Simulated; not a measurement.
# ThCo5 (P6/mmm) as a conductor: channels at the Fermi level

Wanted: the ballistic conductance of ThCo5 (P6/mmm) along low-index directions, as a figure of merit for narrow wires.

Program: an electronic-structure code. Level of theory: plane-wave DFT, PBEsol, PAW files, collinear spin; ballistic transport by layer matching (Landauer), zero bias. Results are calculated unless marked as measured.

## (1) The structure

It takes space group P6/mmm (No. 191, hexagonal). The conventional cell has a = 4.949 Å, b = 4.949 Å, c = 3.992 Å, α = 90.00°, β = 90.00°, γ = 120.00°. Nearest to Th lie 18 Co at 2.86 to 3.18 Å. Nearest to Co lie 9 Co at 2.45 to 2.86 Å and 3 Th at 2.86 Å. Co has 8 Co at 2.45 to 2.47 Å and 4 Th at 3.18 Å nearest. Farther neighbours are not listed.

As a file:

```cif
data_structure
_symmetry_space_group_name_H-M 'P6/mmm'
_symmetry_Int_Tables_number 191
_cell_length_a 4.9490
_cell_length_b 4.9490
_cell_length_c 3.9922
_cell_angle_alpha 90.000
_cell_angle_beta 90.000
_cell_angle_gamma 120.000
_cell_volume 84.68
loop_
_atom_site_label
_atom_site_type_symbol
_atom_site_symmetry_multiplicity
_atom_site_Wyckoff_symbol
_atom_site_fract_x
_atom_site_fract_y
_atom_site_fract_z
_atom_site_occupancy
Th1 Th 1 a 0.00000 0.00000 0.00000 1
Co1 Co 2 c 0.33333 0.66667 0.00000 1
Co2 Co 3 g 0.50000 0.00000 0.50000 1
```

## (2) Ground state

A single point of the primitive cell comes first: the pressure, the moment and the density of states show where the cell and the Fermi level stand.

The input, input.yaml:

```yaml
crystal:
  lattice:
    - [4.949016867, 0.0, 0.0]
    - [-2.4745084335, 4.2859743306, 0.0]
    - [0.0, 0.0, 3.99216942]
  atoms:
    - { symbol: Th, position: [0.0, 0.0, 0.0] }
    - { symbol: Co, position: [0.3333333333, 0.6666666667, 0.0], spin: 2.0 }
    - { symbol: Co, position: [0.6666666667, 0.3333333333, 0.0], spin: 2.0 }
    - { symbol: Co, position: [0.5, 0.0, 0.5], spin: 2.0 }
    - { symbol: Co, position: [0.5, 0.5, 0.5], spin: 2.0 }
    - { symbol: Co, position: [0.0, 0.5, 0.5], spin: 2.0 }
magnetization:
  spin_polarized: true
hamiltonian:
  xc: pbesol
scf:
  occupations: { method: methfessel_paxton, width: 0.05 }
kpoints:
  mp_grid: { grid: [10, 10, 10] }
output:
  dos: { projected: false, e_range: [-8, 6], de: 0.05 }
  forces: true
  stress: true
  write_potential: true
  write_density: true
  volumetric_format: npy
  elf: true
```

Run with:

```console
dft run input.yaml --threads 4 --pin off --max-ram 15360MiB --backend cpu --events-out ev --progress --plain --runs-dir out
```

Numbers of over 12 decimals in the logs are rounded to 6 here.

Output:

```text
Engine: dft, aarch64-unknown-linux-gnu
Pseudopotentials: kind: paw
Pseudopotential: Th, paw, valence charge 12, recommended cutoff 420 eV (normal), Th.paw
Pseudopotential: Co, paw, valence charge 17, recommended cutoff 420 eV (normal), Co.paw
Functional definition: PBEsol
  exchange = pbesol_x
  correlation = pbesol_c
Crystal: 6 atoms, lattice volume = 84.679 Å³
Basis set: ecut = 420 eV, 1675 PW (Γ), exchange–correlation on 72×72×54 points (8 copies of the dense FFT grid, shifted against one another)
Bands: 65, of which v1, the nominal top of the filled ones, is band 49 counted from 1 (48 counted from 0)
Symmetry: 24 space group operations
Space group: P6/mmm (ITA 191), of the structure as read, at distance tolerance 4.4e-5 Å
Magnetic group: BNS 191.233 (UNI 1463), of the structure as read, at distance tolerance 4.4e-5 Å
k-points: 84 of 1000
Non-local potential: Th, projectors of the file, l = 0: 3, l = 1: 2, l = 2: 2, l = 3: 3
Non-local potential: Co, projectors of the file, l = 0: 3, l = 1: 2, l = 2: 3, l = 3: 1
PAW form: soft (Blöchl's): semilocal exchange-correlation on the pseudo side does not see the compensation charge
PAW frozen core: Th, regenerated for the run's functional, and the local potential with it (the file was generated under x = pbe(κ = 0.804, μ = 0.219515), c = pbe(β = 0.066725))
PAW frozen core: Co, regenerated for the run's functional, and the local potential with it (the file was generated under x = pbe(κ = 0.804, μ = 0.219515), c = pbe(β = 0.066725))
PAW one-centre angular grid: Th, 590 points (default); XC on 64 Gauss nodes
PAW one-centre angular grid: Co, 590 points (default); XC on 64 Gauss nodes
Initial density: superposition of atomic densities (chi_scale 0.1, normalization cell, long waves kept (reshape's long-wave potential 0.00 eV rms))
Starting moments: Σ|m| = 10 μB on 5 of 6 sites
Initial wavefunctions: pseudopotential atomic-orbital guess
Functional: x = pbesol(κ = 0.804, μ = 0.123457), c = pbesol(β = 0.046)
SCF iter   1: F=—  HF=-38524.179470 eV  |F-HF|=—  |Δ(HF+E_count)|=         —  Δρ=1.18e-1 (↑1.18e-1 ↓6.86e-2)  dr2=1.78e1  dr2_m=7.73e-1  M=7.360 μB ∫|m|=8.178 μB  β_m=0.30  ethr=3.10e-3  ⟨swp⟩=4.8  Hψ=31576  notcnv=0  defer=38
Mixer restart at iter 1: flushing history
preconditioner: auto → Kerker (q_TF=auto, 2.791 Å⁻¹)  [metal: Δε(μ)=0.004 eV  Ē_g=6.912 eV  σ=0.050 eV  W_gap=0.05  n_scr=26 (ndim 8)  ℏωp=29.9 eV  f_vac=0.000  D(μ)=6.29/eV (n_scr^D=70)]
spin=Collinear: Kerker preconditioning applied to the charge; magnetization (m = ρ↑ − ρ↓) channel mixes plain (no charge-response kernel on spin).
SCF iter   2: F=—  HF=-38517.849434 eV  |F-HF|=—  |Δ(HF+E_count)|=    6.33e0  Δρ=2.79e-2 (↑2.79e-2 ↓1.89e-2)  dr2=6.33e-1  dr2_m=2.80e-1  M=7.286 μB ∫|m|=8.296 μB  β_m=0.33  ethr=3.10e-3  ⟨swp⟩=2.4  Hψ=20341  notcnv=0  defer=1361
SCF iter   3: F=—  HF=-38518.990432 eV  |F-HF|=—  |Δ(HF+E_count)|=    1.14e0  Δρ=2.40e-2 (↑1.35e-2 ↓2.40e-2)  dr2=3.87e-1  dr2_m=2.14e-1  M=6.988 μB ∫|m|=8.112 μB  β_m=0.66  ethr=6.53e-4  ⟨swp⟩=2.0  Hψ=13897  notcnv=0  defer=1371
SCF iter   4: F=—  HF=-38521.155679 eV  |F-HF|=—  |Δ(HF+E_count)|=    2.17e0  Δρ=2.99e-2 (↑1.44e-2 ↓2.99e-2)  dr2=1.47e0  dr2_m=7.42e-2  M=6.554 μB ∫|m|=7.794 μB  β_m=0.83  ethr=3.99e-4  ⟨swp⟩=2.0  Hψ=16326  notcnv=0  defer=1369
SCF iter   5: F=—  HF=-38521.810309 eV  |F-HF|=—  |Δ(HF+E_count)|=   6.55e-1  Δρ=1.11e-2 (↑6.97e-3 ↓1.11e-2)  dr2=1.55e-1  dr2_m=4.86e-3  M=6.295 μB ∫|m|=7.604 μB  β_m=0.78  ethr=3.99e-4  ⟨swp⟩=3.1  Hψ=21435  notcnv=0  defer=1370
SCF iter   6: F=—  HF=-38521.790314 eV  |F-HF|=—  |Δ(HF+E_count)|=   2.00e-2  Δρ=7.72e-3 (↑6.44e-3 ↓7.72e-3)  dr2=9.67e-2  dr2_m=1.32e-3  M=6.273 μB ∫|m|=7.614 μB  β_m=0.68  ethr=1.59e-4  ⟨swp⟩=2.2  Hψ=17899  notcnv=0  defer=1439
SCF iter   7: F=—  HF=-38521.783654 eV  |F-HF|=—  |Δ(HF+E_count)|=   6.66e-3  Δρ=1.49e-3 (↑1.49e-3 ↓1.43e-3)  dr2=1.06e-2  dr2_m=7.44e-5  M=6.269 μB ∫|m|=7.644 μB  β_m=0.72  ethr=9.97e-5  ⟨swp⟩=2.0  Hψ=16001  notcnv=0  defer=1438
SCF iter   8: F=—  HF=-38521.783056 eV  |F-HF|=—  |Δ(HF+E_count)|=   5.99e-4  Δρ=6.75e-4 (↑6.75e-4 ↓4.49e-4)  dr2=8.85e-4  dr2_m=1.21e-4  M=6.274 μB ∫|m|=7.665 μB  β_m=0.86  ethr=1.09e-5  ⟨swp⟩=1.7  Hψ=11787  notcnv=0  defer=1438
SCF iter   9: F=—  HF=-38521.783421 eV  |F-HF|=—  |Δ(HF+E_count)|=   3.65e-4  Δρ=2.31e-4 (↑2.31e-4 ↓1.58e-4)  dr2=2.07e-4  dr2_m=6.51e-6  M=6.278 μB ∫|m|=7.676 μB  β_m=0.88  ethr=9.12e-7  ⟨swp⟩=2.0  Hψ=13690  notcnv=0  defer=1438
SCF iter  10: F=—  HF=-38521.778565 eV  |F-HF|=—  |Δ(HF+E_count)|=         —  Δρ=1.84e-3 (↑5.01e-4 ↓1.84e-3)  dr2=3.85e-3  dr2_m=4.39e-4  M=6.291 μB ∫|m|=7.686 μB  β_m=0.88  ethr=2.14e-7  ⟨swp⟩=2.0  Hψ=15519  notcnv=0  defer=1438
Mixer restart at iter 10: flushing history
iteration 10: the input's own smearing fills from here on; a Gaussian of 0.05 eV has filled iterations ahead of it
SCF iter  11: F=—  HF=-38521.787628 eV  |F-HF|=—  |Δ(HF+E_count)|=   9.06e-3  S|Δr|=    0.00e0  Δρ=1.55e-2 (↑4.08e-3 ↓1.55e-2)  dr2=2.72e-1  dr2_m=2.56e-2  M=6.285 μB ∫|m|=7.694 μB  β_m=0.38  ethr=2.14e-7  ⟨swp⟩=3.0  Hψ=21945  notcnv=0  defer=1438  recentre
SCF iter  12: F=—  HF=-38521.778472 eV  |F-HF|=—  |Δ(HF+E_count)|=   9.16e-3  S|Δr|=    0.00e0  Δρ=9.35e-4 (↑2.33e-4 ↓9.35e-4)  dr2=9.40e-4  dr2_m=1.22e-4  M=6.294 μB ∫|m|=7.689 μB  β_m=0.46  ethr=2.14e-7  ⟨swp⟩=2.9  Hψ=21951  notcnv=0  defer=1434
SCF iter  13: F=—  HF=-38521.778451 eV  |F-HF|=—  |Δ(HF+E_count)|=   2.06e-5  S|Δr|=    0.00e0  Δρ=2.21e-4 (↑2.21e-4 ↓1.16e-4)  dr2=7.10e-5  dr2_m=3.25e-6  M=6.293 μB ∫|m|=7.689 μB  β_m=0.40  ethr=2.14e-7  ⟨swp⟩=2.0  Hψ=13361  notcnv=0  defer=1425
SCF iter  14: F=—  HF=-38521.778449 eV  |F-HF|=—  |Δ(HF+E_count)|=   2.65e-6  S|Δr|=    0.00e0  Δρ=3.05e-4 (↑5.13e-5 ↓3.05e-4)  dr2=9.22e-5  dr2_m=1.36e-5  M=6.296 μB ∫|m|=7.693 μB  β_m=0.40  ethr=7.32e-8  ⟨swp⟩=2.0  Hψ=12481  notcnv=0  defer=1425
SCF iter  15: F=—  HF=-38521.778446 eV  |F-HF|=—  |Δ(HF+E_count)|=   2.57e-6  S|Δr|=    0.00e0  Δρ=5.17e-5 (↑8.77e-6 ↓5.17e-5)  dr2=2.87e-6  dr2_m=5.49e-7  M=6.297 μB ∫|m|=7.694 μB  β_m=0.55  ethr=7.32e-8  ⟨swp⟩=1.0  Hψ=9504  notcnv=0  defer=1425
SCF iter  16: F=—  HF=-38521.778446 eV  |F-HF|=—  |Δ(HF+E_count)|=   1.55e-8  S|Δr|=    0.00e0  Δρ=6.02e-5 (↑2.01e-5 ↓6.02e-5)  dr2=4.07e-6  dr2_m=3.49e-7  M=6.297 μB ∫|m|=7.694 μB  β_m=0.55  ethr=2.96e-9  ⟨swp⟩=1.9  Hψ=10792  notcnv=0  defer=1425
SCF iter  17: F=—  HF=-38521.778446 eV  |F-HF|=—  |Δ(HF+E_count)|=   3.13e-8  S|Δr|=    0.00e0  Δρ=1.36e-5 (↑5.50e-6 ↓1.36e-5)  dr2=2.60e-7  dr2_m=1.58e-8  M=6.297 μB ∫|m|=7.694 μB  β_m=0.63  ethr=2.96e-9  ⟨swp⟩=1.0  Hψ=9494  notcnv=0  defer=1425
SCF iter  18: F=-38521.778446 eV  HF=-38521.778446 eV  |F-HF|=5.43e-8  |Δ(HF+E_count)|=   6.42e-9  S|Δr|=    0.00e0  Δρ=8.56e-6 (↑1.38e-6 ↓8.56e-6)  dr2=6.55e-8  dr2_m=1.07e-8  M=6.297 μB ∫|m|=7.694 μB  ethr=1.03e-10  ⟨swp⟩=13.0  Hψ=66382  notcnv=0
SCF 1 converged in 18 iterations: F = -38521.778446 eV  dr2 = 6.55e-8
  greatest PAW one-centre occupation: 1.001 electrons in one spin orbital (limit 2), on the Co atom at site 2 (counted from 0), in its partial waves of l = 1
this state was not tested for a lower state beside it, because cold or Methfessel-Paxton smearing, or corrected tetrahedra, fill the levels in a way that the test cannot read (fill_not_monotonic; see scf.lower_state_search)
SCF converged after 18 iterations
Magnetization: 6.2971 μB (51.6485 up, 45.3515 down)
Absolute magnetization: 7.6949 μB (∫|ρ↑−ρ↓|, with the PAW one-centre terms)
Spin contamination: 0.2481 ħ² per cell (⟨S²⟩ above its minimum at these occupations)
Per-site moments (μB) at R_I (Å): [(-0.181771, 1.178643), (1.319132, 1.012552), (1.319132, 1.012552), (1.445707, 1.012552), (1.445707, 1.012552), (1.445707, 1.012552)]
Free energy (F): -38521.778446 eV
Harris-Foulkes:  -38521.778446 eV  (|F-HF|=5.43e-8)
Internal energy: -38521.778369 eV  (E = F + TS)
E sigma→0 (E₀):  -38521.778427 eV
Entropy (-TS):   -0.000077 eV (-0.013 meV/atom)
Fermi energy:    17.632377 eV
--- Per-component energies (eV) ---
  E_band       = -1265.430058
  E_kinetic    = 2502.305632
  E_local      = -17519.419824  (includes V_loc(G=0)·N_el)
  E_nonlocal   = 2439.248269
  E_hartree    = 7501.675648
  E_xc         = -1175.865024
  E_vxc        = -1201.832291  (∫ρ·V_xc dr)
  E_paw        = -19289.694780  (= ΣΔE_a)
  E_vpaw       = -2489.080744  (= ΣTr[D̂ρ^β])
  E_aug_tail   = 0.000250  (compensation charges beyond the density's cutoff)
  E_ewald      = -12981.107966
  E_core_change = 1.079425  (= ΣΔE_core)
  E_smearing   = -0.000077  (= −TS)
  E_closure    = -0.000000  (closes the sum)
  Σ components = -38521.778446   (vs F -38521.778446, Δ=0.00e0)
--- Forces (eV/Å), atoms counted from 1 ---
  atom   1  Th     0.00000000     0.00000000     0.00000000
  atom   2  Co    -0.00000000     0.00000000     0.00000000
  atom   3  Co    -0.00000000    -0.00000000     0.00000000
  atom   4  Co     0.00000000     0.00000000     0.00000000
  atom   5  Co     0.00000000     0.00000000     0.00000000
  atom   6  Co    -0.00000000    -0.00000000     0.00000000
  max |Σ_I F_I| component: 2.78e-17 eV/Å
--- Stress (GPa, compression-positive) ---
       -7.112896      -0.000000       0.000000
       -0.000000      -7.112896       0.000000
        0.000000       0.000000      -6.416882
  P = ⅓ Tr σ = -6.8809 GPa (-68.809 kbar)
--- Band table (eV; the first three rows and the last of 168) ---
  k-point 0 ↑: bands = [... 45 lower, 16.4475, 16.4475, 17.3078, 17.3078, 17.3143, 17.6669, 18.6599, 18.6599, ... 12 higher]
  k-point 1 ↑: bands = [... 45 lower, 16.4513, 16.4513, 17.1874, 17.1874, 17.3143, 17.6895, 18.2063, 18.5907, ... 12 higher]
  k-point 2 ↑: bands = [... 45 lower, 16.4800, 16.4800, 16.8550, 16.8550, 17.2647, 17.3144, 17.7671, 18.3850, ... 12 higher]
  k-point 83 ↓: bands = [... 45 lower, 17.6187, 17.7727, 17.8204, 18.0840, 18.3362, 18.4375, 18.6471, 19.0784, ... 12 higher]
```

The job ended after 36 s (4 threads of Arm Neoverse V1, shared host; peak memory 0.95 GiB).

Reading the cycles: dr2 is the Hartree energy of the density residual (eV), the measure of convergence; HF is the Harris–Foulkes estimate of the energy, which meets the free energy F at convergence.

This step gave:

```
free energy            : -38521.7784 eV
Fermi energy           : 17.63 eV
magnetization          : 6.297 μB
absolute magnetization : 7.695 μB
site moments           : -0.1818, 1.319, 1.319, 1.446, 1.446, 1.446 μB
pressure               : -6.881 GPa
```

The density of states has structure finer than the step of the table below, so its rows give means over 0.25 eV, whole bins alone (the curve runs from -8 to 0.9 eV). Peaks (eV: height): total -2.650: 13.4, -1.950: 18.6, -1.500: 22.8, -0.350: 10.4, -0.150: 13.2, 0.150: 13.0, 0.250: 11.0; up -4.700: 2.99, -3.150: 8.48, -2.650: 8.34, -1.950: 9.60, -1.500: 15.2; down -1.950: 8.96, -1.850: 8.16, -1.550: 8.69, -0.800: 6.85, -0.150: 11.6, 0.150: 12.0, 0.250: 10.3.

Cut short of the highest computed levels, where the bands run out. Table of density of states by energy, zero at the Fermi level; means over each step; values in states/eV a cell:

```csv
energy (eV),total,up,down
-7.75,0.0691,0.0422,0.0269
-7.50,0.186,0.100,0.0858
-7.25,0.272,0.144,0.128
-7.00,0.354,0.187,0.167
-6.75,0.443,0.235,0.208
-6.50,0.543,0.291,0.252
-6.25,0.668,0.362,0.306
-6.00,0.854,0.480,0.374
-5.75,1.19,0.689,0.502
-5.50,1.53,0.922,0.613
-5.25,2.28,1.27,1.01
-5.00,2.19,1.11,1.08
-4.75,2.88,2.09,0.790
-4.50,1.92,0.974,0.941
-4.25,3.64,2.59,1.05
-4.00,4.43,3.75,0.680
-3.75,7.11,5.48,1.63
-3.50,9.33,6.71,2.63
-3.25,10.4,7.22,3.22
-3.00,10.4,7.12,3.32
-2.75,11.0,7.16,3.88
-2.50,10.4,5.42,4.95
-2.25,11.4,5.55,5.86
-2.00,15.5,7.93,7.58
-1.75,12.8,6.80,6.02
-1.50,16.6,10.3,6.32
-1.25,13.4,8.71,4.67
-1.00,12.3,6.23,6.04
-0.75,8.90,4.01,4.89
-0.50,8.42,3.84,4.58
-0.25,10.7,2.13,8.54
0.00,8.85,1.33,7.51
0.25,9.26,0.806,8.45
0.50,5.42,0.772,4.65
0.75,5.27,1.11,4.16
```

Spin density in the ab plane at fractional z = 0.000, with atoms of Th and Co within 0.2 Å of it.

Ten even steps from '0' (0.0 e/Å³) to '9' (3.9 e/Å³), each cell a mean:
```
00000000000000
00000000000000
00000100000000
00003510000000
00019710000000
00014100000000
00000000000000
00000000011000
00000000175100
00000000493000
00000000110000
00000000000000
00000000000000
00000000000000
```
Columns run along a (4.9 Å), rows up along b (4.9 Å). Atoms in or near the plane, at fractional coordinates: Th at (0.00, 0.00), Co at (0.33, 0.67), Co at (0.67, 0.33).

Electrostatic potential energy in the ab plane at fractional z = 0.000, with atoms of Th and Co within 0.2 Å of it. With pseudopotentials it is smooth inside the atoms' cores, unlike the true potential.

Ten even steps from '_' (-66 eV) to '@' (19 eV), each cell a mean:
```
__..**%%@@@@@@@@@@@@%%++____
::++%%@@@@%%%%%%@@@@%%++..__
**%%@@%%**++++##@@@@%%**++++
@@@@@@**--::--##@@@@@@%%%%%%
@@@@##==..::==%%@@@@@@@@@@@@
@@@@**--::==##@@@@@@@@@@@@@@
@@@@##++++##@@@@@@%%####%%@@
@@@@@@%%@@@@@@@@##==--++%%@@
@@@@@@@@@@@@@@##==::::++%%@@
@@@@%%@@@@@@@@++::..--**@@@@
##****%%@@@@%%++--==**%%@@%%
--::==**%%@@@@##**##@@@@%%**
____::**@@@@@@@@@@@@@@%%++..
____--##@@@@@@@@@@@@@@**::__
```
Columns run along a (4.9 Å; values clipped at the 3rd and 97th percentile), rows up along b (4.9 Å). Atoms in or near the plane, at fractional coordinates: Th at (0.00, 0.00), Co at (0.33, 0.67), Co at (0.67, 0.33).

ELF in the ab plane at fractional z = 0.000, with atoms of Th and Co within 0.2 Å of it. It is the smooth field of the valence electrons, not physical close to the nuclei.

Ten even steps from '_' (0.02) to '@' (0.96), each cell a mean:
```
..**##--::::::::::::==##++__
####==::........::::==####++
**--::::::==--::..::==######
::::..--##@@**::::::::======
::::::**@@@@==..::::::::::::
::..::**%%++::::::::::..::::
::..::----::::::::..::::..::
::::......::::::::==**--..::
::::::::::::::::++@@@@==..::
::::--::..::..--%%@@##::..::
++****++::::..--****--::::--
####%%**--::..::::::..::==##
::--##**::::::....::::--##**
__::##++::::::::::::::**##..
```
Columns run along a (4.9 Å), rows up along b (4.9 Å). Atoms in or near the plane, at fractional coordinates: Th at (0.00, 0.00), Co at (0.33, 0.67), Co at (0.67, 0.33).

The pressure of -6.9 GPa shows that this functional would shrink the cell, by an amount that the stiffness sets; the lattice is kept as given.

(Continued in part 2 of 3.)

[Logs are printed without paths, hosts, clocks, repeated set-up lines and the standing remarks that a program may print on its own settings, such as how far it seeks lower states.]

[Hosts, paths, dates, database ids (printed as entryN), source tags and the programs' standing remarks are cut or masked in the printed files.]
